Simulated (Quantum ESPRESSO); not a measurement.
# FeAgO2: which magnetic order is lowest, part 3 of 3

Does FeAgO2 prefer parallel or opposed moments, or none?

Quantum ESPRESSO 7.5; LDA with U = 4.5 eV on Fe d (ortho-atomic projectors); plane waves with GBRV 1.5 LDA potentials, no spin-orbit coupling.

So far, absolute magnetization (μB): step 2 (run 1, typed as ferro +) 5.00.

## (5) Run 4 (antiferro q=(0,1/2,1/2) +−)

This order needs a doubled cell of 8 atoms.

Input file pw.in:

```
&CONTROL
  calculation = 'scf'
  prefix = 'pwscf'
  outdir = './tmp'
  pseudo_dir = './pseudo'
  disk_io = 'nowf'
/
&SYSTEM
  ibrav = 0
  nat = 8
  ntyp = 4
  ecutwfc = 40
  ecutrho = 280
  nbnd = 60
  occupations = 'smearing'
  smearing = 'fd'
  degauss = 0.00367493
  nspin = 2
  starting_magnetization(1) = 0.25
  starting_magnetization(2) = -0.25
  starting_magnetization(3) = 0
  starting_magnetization(4) = 0
/
&ELECTRONS
  conv_thr = 1.6d-08
  electron_maxstep = 150
  mixing_beta = 0.3
/
ATOMIC_SPECIES
Fe1    55.8450 fe_lda_v1.5.uspp.F.UPF
Fe2    55.8450 fe_lda_v1.5.uspp.F.UPF
Ag    107.8682 ag_lda_v1.4.uspp.F.UPF
O      15.9990 o_lda_v1.2.uspp.F.UPF
CELL_PARAMETERS angstrom
   1.5195500000    0.8773126015    6.1966666667
  -3.0391000000    1.7546252030   12.3933333334
  -1.5195500000   -0.8773126016   12.3933333334
ATOMIC_POSITIONS crystal
Fe1     0.5000000000    0.0000000000    0.5000000000
Fe2     0.5000000000    0.5000000000    0.5000000000
Ag      0.0000000000    0.0000000000    0.0000000000
Ag      0.0000000000    0.5000000000    0.0000000000
O       0.1112000000    0.0000000000    0.1112000000
O       0.1112000000    0.5000000000    0.1112000000
O       0.8888000000    0.0000000000    0.8888000000
O       0.8888000000    0.5000000000    0.8888000000
K_POINTS automatic
8 4 8 0 0 0
HUBBARD {ortho-atomic}
U Fe1-3d 4.5000
U Fe2-3d 4.5000
```

Launch:

```bash
$ OMP_NUM_THREADS=1 mpirun -n 4 pw.x -nk 4 -in pw.in > pw.out
```

Output:

```text
     [... lines left out ...]
Program PWSCF v.7.5 starts
     [... lines left out ...]
     number of atoms/cell      =            8
     [... lines left out ...]
     number of electrons       =        94.00
     number of Kohn-Sham states=           60
     kinetic-energy cutoff     =      40.0000  Ry
     charge density cutoff     =     280.0000  Ry
     scf convergence threshold =      1.6E-08
     [... lines left out ...]
      4 Sym. Ops., with inversion, found
     [... lines left out ...]
     number of k points=    86  Fermi-Dirac smearing, width (Ry)=  0.0037
     [... lines left out ...]
     iteration # 20     ecut=    40.00 Ry     beta= 0.30
     [... lines left out ...]
     Magnetic moment per site  (integrated on atomic sphere of radius R)
     atom   1 (R=0.130)  charge= 13.0800  magn=  3.9428
     atom   2 (R=0.130)  charge= 13.0797  magn= -3.9427
     atom   3 (R=0.132)  charge= 15.3317  magn= -0.0017
     atom   4 (R=0.132)  charge= 15.3319  magn=  0.0017
     atom   5 (R=0.130)  charge=  5.5524  magn= -0.0870
     atom   6 (R=0.130)  charge=  5.5525  magn=  0.0870
     atom   7 (R=0.130)  charge=  5.5524  magn= -0.0870
     atom   8 (R=0.130)  charge=  5.5525  magn=  0.0870
     [... lines left out ...]
     Tr[ns(  1)] (up, down, total) =   4.97193  0.74438  5.71631
     [... lines left out ...]
     Tr[ns(  2)] (up, down, total) =   0.74437  4.97193  5.71630
     [... lines left out ...]
     the Fermi energy is    11.8349 ev
!    total energy              =   -1220.78971304 Ry
     estimated scf accuracy    <       0.00000002 Ry
     smearing contrib. (-TS)   =      -0.00000006 Ry
     [... lines left out ...]
     total magnetization       =    -0.00 Bohr mag/cell
     absolute magnetization    =     8.99 Bohr mag/cell
     convergence has been achieved in  20 iterations
```

Run time: 15 min. Hardware: 4 MPI ranks of Intel Xeon Platinum 8488C (Sapphire Rapids), shared host; peak memory 1.5 GiB.

This step gave:

| Quantity | Value |
| --- | --- |
| smearing term TS | 8.10e-7 eV |
| magnetization | 0 μB |
| absolute magnetization | 8.987 μB |
| final state | antiferromagnetic |
| largest moment | 3.943 μB |

## (6) Start 5: no spin polarisation

Input file pw.in:

```
&CONTROL
  calculation = 'scf'
  prefix = 'pwscf'
  outdir = './tmp'
  pseudo_dir = './pseudo'
  disk_io = 'nowf'
/
&SYSTEM
  ibrav = 0
  nat = 4
  ntyp = 3
  ecutwfc = 40
  ecutrho = 280
  nbnd = 32
  occupations = 'smearing'
  smearing = 'fd'
  degauss = 0.00367493
/
&ELECTRONS
  conv_thr = 8d-09
  electron_maxstep = 150
  mixing_beta = 0.3
/
ATOMIC_SPECIES
Fe     55.8450 fe_lda_v1.5.uspp.F.UPF
Ag    107.8682 ag_lda_v1.4.uspp.F.UPF
O      15.9990 o_lda_v1.2.uspp.F.UPF
CELL_PARAMETERS angstrom
   1.5195500000    0.8773126015    6.1966666667
  -1.5195500000    0.8773126015    6.1966666667
   0.0000000000   -1.7546252031    6.1966666667
ATOMIC_POSITIONS crystal
Fe      0.5000000000    0.5000000000    0.5000000000
Ag      0.0000000000    0.0000000000    0.0000000000
O       0.1112000000    0.1112000000    0.1112000000
O       0.8888000000    0.8888000000    0.8888000000
K_POINTS automatic
8 8 8 0 0 0
HUBBARD {ortho-atomic}
U Fe-3d 4.5000
```

Output:

```text
     [... lines left out ...]
Program PWSCF v.7.5 starts
     [... lines left out ...]
     number of atoms/cell      =            4
     [... lines left out ...]
     number of electrons       =        47.00
     number of Kohn-Sham states=           32
     kinetic-energy cutoff     =      40.0000  Ry
     charge density cutoff     =     280.0000  Ry
     scf convergence threshold =      8.0E-09
     [... lines left out ...]
     12 Sym. Ops., with inversion, found
     [... lines left out ...]
     number of k points=    65  Fermi-Dirac smearing, width (Ry)=  0.0037
     [... lines left out ...]
     iteration # 20     ecut=    40.00 Ry     beta= 0.30
     [... lines left out ...]
     Tr[ns(  1)] =   6.24994
     [... lines left out ...]
     the Fermi energy is    10.2359 ev
!    total energy              =    -610.23293417 Ry
     estimated scf accuracy    <          7.1E-09 Ry
     smearing contrib. (-TS)   =      -0.00311266 Ry
     [... lines left out ...]
     convergence has been achieved in  20 iterations
```

The job ended after 50 s (4 MPI ranks; peak memory 0.46 GiB; 3.3 min of CPU time).

This step gave:

* smearing term TS: 0.04235 eV
* final state: non-magnetic (no spin polarisation)

## (7) Ranking

An order is kept where moments of 0.15 μB or more survive with the typed signs; meshes match where a doubled cell samples the same k points as the first cell.

Orders:

| start | final state | typed order kept | energy over the lowest (meV a seeded atom) | largest site moment (μB) | net moment (μB a cell of the first run) | mesh matched | CPU time (s) |
| --- | --- | --- | --- | --- | --- | --- | --- |
| ferro + | ferromagnetic | yes | 23.35 | 3.968 | 5 | yes | 364 |
| antiferro q=(1/2,1/2,1/2) +- | antiferromagnetic | yes | 16.29 | 3.964 | 0 | yes | 3907 |
| antiferro q=(0,0,1/2) +- | antiferromagnetic | yes | 2.079 | 3.943 | 0 | yes | 1972 |
| antiferro q=(0,1/2,1/2) +- | antiferromagnetic | yes | 0 | 3.943 | 0 | yes | 3538 |
| no spin polarisation | non-magnetic | - | 2203 | 0 | 0 | yes | 198.4 |

## (8) Occupations of the corrected shells in the lowest state

Occupations of the Hubbard shells:

| block | type | shell | spin | electrons | occupation numbers |
| --- | --- | --- | --- | --- | --- |
| 1 | Fe1 | 3d | up | 4.972 | 0.992 0.993 0.995 0.996 0.996 |
| 1 | Fe1 | 3d | down | 0.7444 | 0.059 0.076 0.086 0.255 0.268 |
| 2 | Fe2 | 3d | up | 0.7444 | 0.059 0.076 0.086 0.255 0.268 |
| 2 | Fe2 | 3d | down | 4.972 | 0.992 0.993 0.995 0.996 0.996 |

## (9) Outcome

```yaml
lowest_state_found: antiferromagnetic (from antiferro q=(0,1/2,1/2) +-)
largest_site_moment: 3.94 μB
next_state_with_moments: antiferromagnetic, 2.08 meV a seeded atom higher
state_without_moments_under_the_same_u: 2203 meV a seeded atom higher
```

**Reading.** The two lowest states lie so close that the mesh, the smearing, the functional or spin–orbit coupling could swap them. Under a U the spinless run pays the Hubbard penalty of a partly filled shell, so its energy overstates what forming the moments gains. Only these 5 starts were compared; other wavevectors, canted and longer-period orders were not.

[Logs and program files are shortened in this print: banners, set-up blocks, solver, clock and traceback lines can be left out without a mark of their own.]

[Logs are printed without paths, hosts, clocks, repeated set-up lines and the standing remarks that a program may print on its own settings, such as how far it seeks lower states.]

[Hosts, paths, dates, database ids (printed as entryN), source tags and the programs' standing remarks are cut or masked in the printed files.]

[Where a cell is said to come from a database of computed structures, the database is the Materials Project.]
